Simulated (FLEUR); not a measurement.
# E(M) of V3Au, part 2 of 2

Wanted: E(M) for V3Au, with its minima.

FLEUR MaX-R8.1; PBEsol; all-electron FLAPW, Dirac cores, scalar-relativistic bands.

So far, magnetization (μB): step 2 (the free run) 1.43; step 4 (with continued, fixed moment 1.617 μB a cell) 1.62.

### 5. Moment fixed at 1.213 μB

inp.xml

```
<?xml version="1.0" encoding="UTF-8" standalone="no"?>
<fleurInput fleurInputVersion="0.39">
   <comment>
      V3Au
   </comment>
   <calculationSetup>
      <cutoffs Kmax="3.6" Gmax="10.8" GmaxXC="10.8" numbands="0"/>
      <scfLoop itmax="90" minDistance="0.00002" maxIterBroyd="15" imix="Anderson" alpha="0.05" precondParam="0.0" spinf="2.0" sdNocoIR="T"/>
      <coreElectrons ctail="T" frcor="F" kcrel="0" coretail_lmax="0"/>
      <xcFunctional name="PBEs" relativisticCorrections="F"/>
      <magnetism jspins="2" fixed_moment="1.213"/>
      <soc l_soc="F" theta="0.0" phi="0.0" spav="F"/>
      <expertModes spex="0" secvar="F"/>
      <geometryOptimization l_f="F" forcealpha="1.0" forcemix="BFGS" epsdisp="0.00001" epsforce="0.00001"/>
      <ldaU l_linMix="F" mixParam="0.05" spinf="1.0"/>
   </calculationSetup>
   <cell>
      <bzIntegration valenceElectrons="56.0" mode="hist" fermiSmearingEnergy="0.00110248">
         <kPointListSelection listName="default-1"/>
         <xi:include xmlns:xi="http://www.w3.org/2001/XInclude" href="kpts.xml"> </xi:include>
      </bzIntegration>
      <xi:include xmlns:xi="http://www.w3.org/2001/XInclude" href="sym.xml"> </xi:include>
      <bulkLattice scale="1.0">
         <bravaisMatrix>
            <row-1>    7.4908743579143993     0.0000000000000000     0.0000000000000000</row-1>
            <row-2>    0.0000000000000000     7.4908743579143993     0.0000000000000000</row-2>
            <row-3>    0.0000000000000000     0.0000000000000000     7.4908743579143993</row-3>
         </bravaisMatrix>
      </bulkLattice>
   </cell>
   <atomSpecies>
      <species name="Vanadium (1.501" element="V" atomicNumber="23">
         <mtSphere radius="2.58" gridPoints="853" logIncrement="0.014"/>
         <atomicCutoffs lmax="10" lnonsphr="8"/>
         <electronConfig flipSpins="F">
            <coreConfig>(1s1/2) (2s1/2) (2p1/2) (2p3/2)</coreConfig>
            <valenceConfig>(3s1/2) (3p1/2) (3p3/2) (4s1/2) (3d3/2) (3d5/2)</valenceConfig>
            <stateOccupation state="(3d3/2)" spinUp="0.6" spinDown="0.6"/>
            <stateOccupation state="(3d5/2)" spinUp="1.6505" spinDown="0.1495"/>
         </electronConfig>
         <energyParameters s="4" p="4" d="3" f="4"/>
         <lo type="SCLO" l="0" n="3" eDeriv="0"/>
         <lo type="SCLO" l="1" n="3" eDeriv="0"/>
      </species>
      <species name="Gold (Au)" element="Au" atomicNumber="79">
         <mtSphere radius="2.58" gridPoints="853" logIncrement="0.016"/>
         <atomicCutoffs lmax="10" lnonsphr="8"/>
         <electronConfig flipSpins="F">
            <coreConfig>(1s1/2) (2s1/2) (2p1/2) (2p3/2) (3s1/2) (3p1/2) (3p3/2) (4s1/2) (3d3/2) (3d5/2) (4p1/2) (4p3/2) (5s1/2) (4d3/2) (4d5/2) (4f5/2) (4f7/2)</coreConfig>
            <valenceConfig>(5p1/2) (5p3/2) (6s1/2) (5d3/2) (5d5/2)</valenceConfig>
            <stateOccupation state="(6s1/2)" spinUp="0.500000" spinDown="0.500000"/>
         </electronConfig>
         <energyParameters s="6" p="6" d="5" f="5"/>
         <lo type="SCLO" l="1" n="5" eDeriv="0"/>
      </species>
   </atomSpecies>
   <atomGroups>
      <atomGroup species="Vanadium (1.501">
         <relPos label="                   1">.0000000000 1.000/2.000 1.000/2.000</relPos>
         <relPos label="                   2">1.000/2.000 .0000000000 1.000/2.000</relPos>
         <relPos label="                   3">1.000/2.000 1.000/2.000 .0000000000</relPos>
         <force calculate="T" relaxXYZ="TTT"/>
      </atomGroup>
      <atomGroup species="Gold (Au)">
         <relPos label="                   4">.0000000000 .0000000000 .0000000000</relPos>
         <force calculate="T" relaxXYZ="TTT"/>
      </atomGroup>
   </atomGroups>
   <output dos="F" band="F" slice="F">
      <bandDOS minEnergy="-.5*Htr" maxEnergy="0.5*Htr" sigma="0.015" storeEVData="T"/>
      <plotting iplot="0" polar="F">
         <plot TwoD="T" vec1="  1.0  0.0  0.0" vec2="  0.0  1.0  0.0" vec3="  0.0  0.0  1.0" zero="  0.0  0.0  0.0" file="plot"/>
      </plotting>
      <moessbauerParams electricFieldGradient="F" isomerShift="F" coreHyperfine="F" valenceHyperfine="F"/>
   </output>
</fleurInput>
```

The run is started by

```sh
OMP_NUM_THREADS=1 mpirun -n 4 fleur_MPI > fleur.log
```

Output:

```text
[banner, memory and clock lines left out]
Welcome to FLEUR        (www.flapw.de)
      MaX-Release 8.1          (www.max-centre.eu)

 ========== k-point set info ==========
 Selected k-point list: default-1
 k-point list type: mesh
 0 x 0 x 0
 Number of k points: 36

 [... set-up left out ...]
 Iteration:     1   Distance:       1.12953432 me/bohr^3
 Iteration:     2   Distance:       1.07762360 me/bohr^3
 Iteration:     3   Distance:       0.11674198 me/bohr^3
 Iteration:     4   Distance:       0.08127358 me/bohr^3
 Iteration:     5   Distance:       0.05459174 me/bohr^3
[...]
<sumOfEigenvalues value="   -13369.1626198640">
               <coreElectrons value="-13333.6856126345"/>
               <valenceElectrons value="-35.4770072295"/>
            </sumOfEigenvalues>
         [... left out ...]
            <freeEnergy value="-21887.6244052426"/>
            <extrapolationTo0K value="-21887.6240624819"/>
         </totalEnergy>
         <densityConvergence units="me/bohr^3">
            <chargeDensity spin="1" distance="0.0000102003"/>
            <chargeDensity spin="2" distance="0.0000104704"/>
            <overallChargeDensity distance="0.0000092960"/>
            <spinDensity distance="0.0000184645"/>
         </densityConvergence>
      </iteration>
```

Run time: 19 s. Hardware: 4 MPI ranks of Intel Xeon 6975P-C (Granite Rapids), shared host; peak memory 0.29 GiB.

Numbers from this step:

- magnetization: 1.213 μB

Its energy lies +1.0 meV a cell from the free run's.

### 6. Moment fixed at 2.021 μB

inp.xml: that of step 5 with these lines changed.

```diff
@@ -10,3 +10,3 @@
       <xcFunctional name="PBEs" relativisticCorrections="F"/>
-      <magnetism jspins="2" fixed_moment="1.213"/>
+      <magnetism jspins="2" fixed_moment="2.021"/>
       <soc l_soc="F" theta="0.0" phi="0.0" spav="F"/>
```

Output:

```text
[banner, memory and clock lines left out]
Welcome to FLEUR        (www.flapw.de)
      MaX-Release 8.1          (www.max-centre.eu)

 ========== k-point set info ==========
 Selected k-point list: default-1
 k-point list type: mesh
 0 x 0 x 0
 Number of k points: 36

 [... set-up left out ...]
 Iteration:     1   Distance:       2.88422424 me/bohr^3
 Iteration:     2   Distance:       2.74880603 me/bohr^3
 Iteration:     3   Distance:       0.64303998 me/bohr^3
 Iteration:     4   Distance:       0.18227554 me/bohr^3
 Iteration:     5   Distance:       0.15721133 me/bohr^3
[...]
<sumOfEigenvalues value="   -13369.1273847749">
               <coreElectrons value="-13333.6723680592"/>
               <valenceElectrons value="-35.4550167157"/>
            </sumOfEigenvalues>
         [... left out ...]
            <freeEnergy value="-21887.6237592868"/>
            <extrapolationTo0K value="-21887.6234995536"/>
         </totalEnergy>
         <densityConvergence units="me/bohr^3">
            <chargeDensity spin="1" distance="0.0000093109"/>
            <chargeDensity spin="2" distance="0.0000054272"/>
            <overallChargeDensity distance="0.0000114085"/>
            <spinDensity distance="0.0000101065"/>
         </densityConvergence>
      </iteration>
```

The job ended after 23 s (4 MPI ranks; peak memory 0.29 GiB).

This step gave:

| Property | Result |
| --- | --- |
| magnetization | 2.021 μB |

Its energy lies +18.6 meV a cell from the free run's.

### 7. Another try

A slip in the input shows what the program catches and what it lets pass.

inp.xml

```
<?xml version="1.0" encoding="UTF-8" standalone="no"?>
<fleurInput fleurInputVersion="0.39">
   <comment>
      V3Au
   </comment>
   <calculationSetup>
      <cutoffs Kmax="3.6" Gmax="10.8" GmaxXC="10.8" numbands="0"/>
      <scfLoop itmax="75" minDistance="0.00002" maxIterBroyd="15" imix="Anderson" alpha="0.05" precondParam="0.0" spinf="2.0" sdNocoIR="T"/>
      <coreElectrons ctail="T" frcor="F" kcrel="0" coretail_lmax="0"/>
      <xcFunctional name="pbe96" relativisticCorrections="F"/>
      <magnetism jspins="2"/>
      <soc l_soc="F" theta="0.0" phi="0.0" spav="F"/>
      <expertModes spex="0" secvar="F"/>
      <geometryOptimization l_f="F" forcealpha="1.0" forcemix="BFGS" epsdisp="0.00001" epsforce="0.00001"/>
      <ldaU l_linMix="F" mixParam="0.05" spinf="1.0"/>
   </calculationSetup>
   <cell>
      <bzIntegration valenceElectrons="56.0" mode="hist" fermiSmearingEnergy="0.00110248">
         <kPointListSelection listName="default-1"/>
         <xi:include xmlns:xi="http://www.w3.org/2001/XInclude" href="kpts.xml"> </xi:include>
      </bzIntegration>
      <xi:include xmlns:xi="http://www.w3.org/2001/XInclude" href="sym.xml"> </xi:include>
      <bulkLattice scale="1.0">
         <bravaisMatrix>
            <row-1>    7.4908743579143993     0.0000000000000000     0.0000000000000000</row-1>
            <row-2>    0.0000000000000000     7.4908743579143993     0.0000000000000000</row-2>
            <row-3>    0.0000000000000000     0.0000000000000000     7.4908743579143993</row-3>
         </bravaisMatrix>
      </bulkLattice>
   </cell>
   <atomSpecies>
      <species name="Vanadium (1.501" element="V" atomicNumber="23">
         <mtSphere radius="2.58" gridPoints="853" logIncrement="0.014"/>
         <atomicCutoffs lmax="10" lnonsphr="8"/>
         <electronConfig flipSpins="F">
            <coreConfig>(1s1/2) (2s1/2) (2p1/2) (2p3/2)</coreConfig>
            <valenceConfig>(3s1/2) (3p1/2) (3p3/2) (4s1/2) (3d3/2) (3d5/2)</valenceConfig>
            <stateOccupation state="(3d3/2)" spinUp="0.6" spinDown="0.6"/>
            <stateOccupation state="(3d5/2)" spinUp="1.6505" spinDown="0.1495"/>
         </electronConfig>
         <energyParameters s="4" p="4" d="3" f="4"/>
         <lo type="SCLO" l="0" n="3" eDeriv="0"/>
         <lo type="SCLO" l="1" n="3" eDeriv="0"/>
      </species>
      <species name="Gold (Au)" element="Au" atomicNumber="79">
         <mtSphere radius="2.58" gridPoints="853" logIncrement="0.016"/>
         <atomicCutoffs lmax="10" lnonsphr="8"/>
         <electronConfig flipSpins="F">
            <coreConfig>(1s1/2) (2s1/2) (2p1/2) (2p3/2) (3s1/2) (3p1/2) (3p3/2) (4s1/2) (3d3/2) (3d5/2) (4p1/2) (4p3/2) (5s1/2) (4d3/2) (4d5/2) (4f5/2) (4f7/2)</coreConfig>
            <valenceConfig>(5p1/2) (5p3/2) (6s1/2) (5d3/2) (5d5/2)</valenceConfig>
            <stateOccupation state="(6s1/2)" spinUp="0.500000" spinDown="0.500000"/>
         </electronConfig>
         <energyParameters s="6" p="6" d="5" f="5"/>
         <lo type="SCLO" l="1" n="5" eDeriv="0"/>
      </species>
   </atomSpecies>
   <atomGroups>
      <atomGroup species="Vanadium (1.501">
         <relPos label="                   1">.0000000000 1.000/2.000 1.000/2.000</relPos>
         <relPos label="                   2">1.000/2.000 .0000000000 1.000/2.000</relPos>
         <relPos label="                   3">1.000/2.000 1.000/2.000 .0000000000</relPos>
         <force calculate="T" relaxXYZ="TTT"/>
      </atomGroup>
      <atomGroup species="Gold (Au)">
         <relPos label="                   4">.0000000000 .0000000000 .0000000000</relPos>
         <force calculate="T" relaxXYZ="TTT"/>
      </atomGroup>
   </atomGroups>
   <output dos="F" band="F" slice="F">
      <bandDOS minEnergy="-.5*Htr" maxEnergy="0.5*Htr" sigma="0.015" storeEVData="T"/>
      <plotting iplot="0" polar="F">
         <plot TwoD="T" vec1="  1.0  0.0  0.0" vec2="  0.0  1.0  0.0" vec3="  0.0  0.0  1.0" zero="  0.0  0.0  0.0" file="plot"/>
      </plotting>
      <moessbauerParams electricFieldGradient="F" isomerShift="F" coreHyperfine="F" valenceHyperfine="F"/>
   </output>
</fleurInput>
```

crystal.txt

```
V3Au
&input film=F cartesian=F /
3.96400000000  0.00000000000  0.00000000000
0.00000000000  3.96400000000  0.00000000000
0.00000000000  0.00000000000  3.96400000000
1.8897261246
1.0 1.0 1.0

4
23 0.00000000000  0.50000000000  0.50000000000 : 1.501
23 0.50000000000  0.00000000000  0.50000000000 : 1.501
23 0.50000000000  0.50000000000  0.00000000000 : 1.501
79 0.00000000000  0.00000000000  0.00000000000

&kpt div1=8 div2=8 div3=8 gamma=T /
```

The run is started by

```sh
OMP_NUM_THREADS=1 inpgen -f crystal.txt > inpgen.log  # inp.xml is then edited as shown
OMP_NUM_THREADS=1 mpirun -n 4 fleur_MPI > fleur.log
```

Output:

```text
Welcome to FLEUR        (www.flapw.de)
      MaX-Release 8.1          (www.max-centre.eu)
inp.xml:10: Schemas validity error : Element 'xcFunctional', attribute 'name': [facet 'enumeration'] The value 'pbe96' is not an element of the set {'x-a', 'mjw', 'pz', 'bh', 'wign', 'hl', 'vwn', 'xal', 'l91', 'pw91', 'pbe', 'rpbe', 'Rpbe', 'wc', 'PBEs', 'pbe0', 'hse', 'vhse', 'lhse', 'hf', 'LibXC'}.
**************FLEUR-Error*****************
Error message: XML document cannot be validated against Schema.
Error occurred in subroutine: xml%ValidateDoc
Hint: If there are no details listed above this message use 'xmllint --xinclude --schema FleurInputSchema.xsd inp.xml'.
Error from PE:0/4
*****************************************

Memory (rank 0): 0.030 GB (peak 0.024 GB)
```

Elapsed: 2.7 s, on 4 MPI ranks; peak memory 0.12 GiB.

The program refused the input before any cycle.

The program's message: “XML document cannot be validated against Schema.”

The fault in the input: an unknown functional.

The functional must be one that the program lists.

### 8. All moments

The other moments were run in the same way.

Energy over the lowest against total spin moment:

```tsv
total spin moment (μB a cell)	energy over the lowest (meV a cell)
0.00	17.2
0.40	14.6
0.81	7.99
1.21	1.02
1.43	0
1.62	0.864
2.02	18.6
2.43	55.1
2.83	96.1
3.23	139
```

The moment, largest sphere moment by total spin moment:

```tsv
total spin moment (μB a cell)	moment, largest sphere moment (μB)
0.00	0
0.40	0.124
0.81	0.248
1.21	0.370
1.43	0.437
1.62	0.491
2.02	0.606
2.43	0.725
2.83	0.845
3.23	0.965
```

### 9. Summary of results

| Property | Result |
| --- | --- |
| moment of the free run | 1.43 μB a cell |
| moment of the lowest point | 1.43 μB a cell |
| energy of the spinless run | 17.2 meV a cell over the lowest |

What this shows: The lowest point lies 17.2 meV a cell under the spinless run, in free energy at a smearing of 0.03 eV. The point at zero is the spinless run. Opposed orders, which also have no total moment, were not run.

[Logs and program files are shortened in this print: banners, set-up blocks, solver, clock and traceback lines can be left out without a mark of their own.]

[Logs are printed without paths, hosts, clocks, repeated set-up lines and the standing remarks that a program may print on its own settings, such as how far it seeks lower states.]

[Hosts, paths, dates, database ids (printed as entryN), source tags and the programs' standing remarks are cut or masked in the printed files.]

[Where a cell is said to come from a database of computed structures, the database is the Materials Project.]
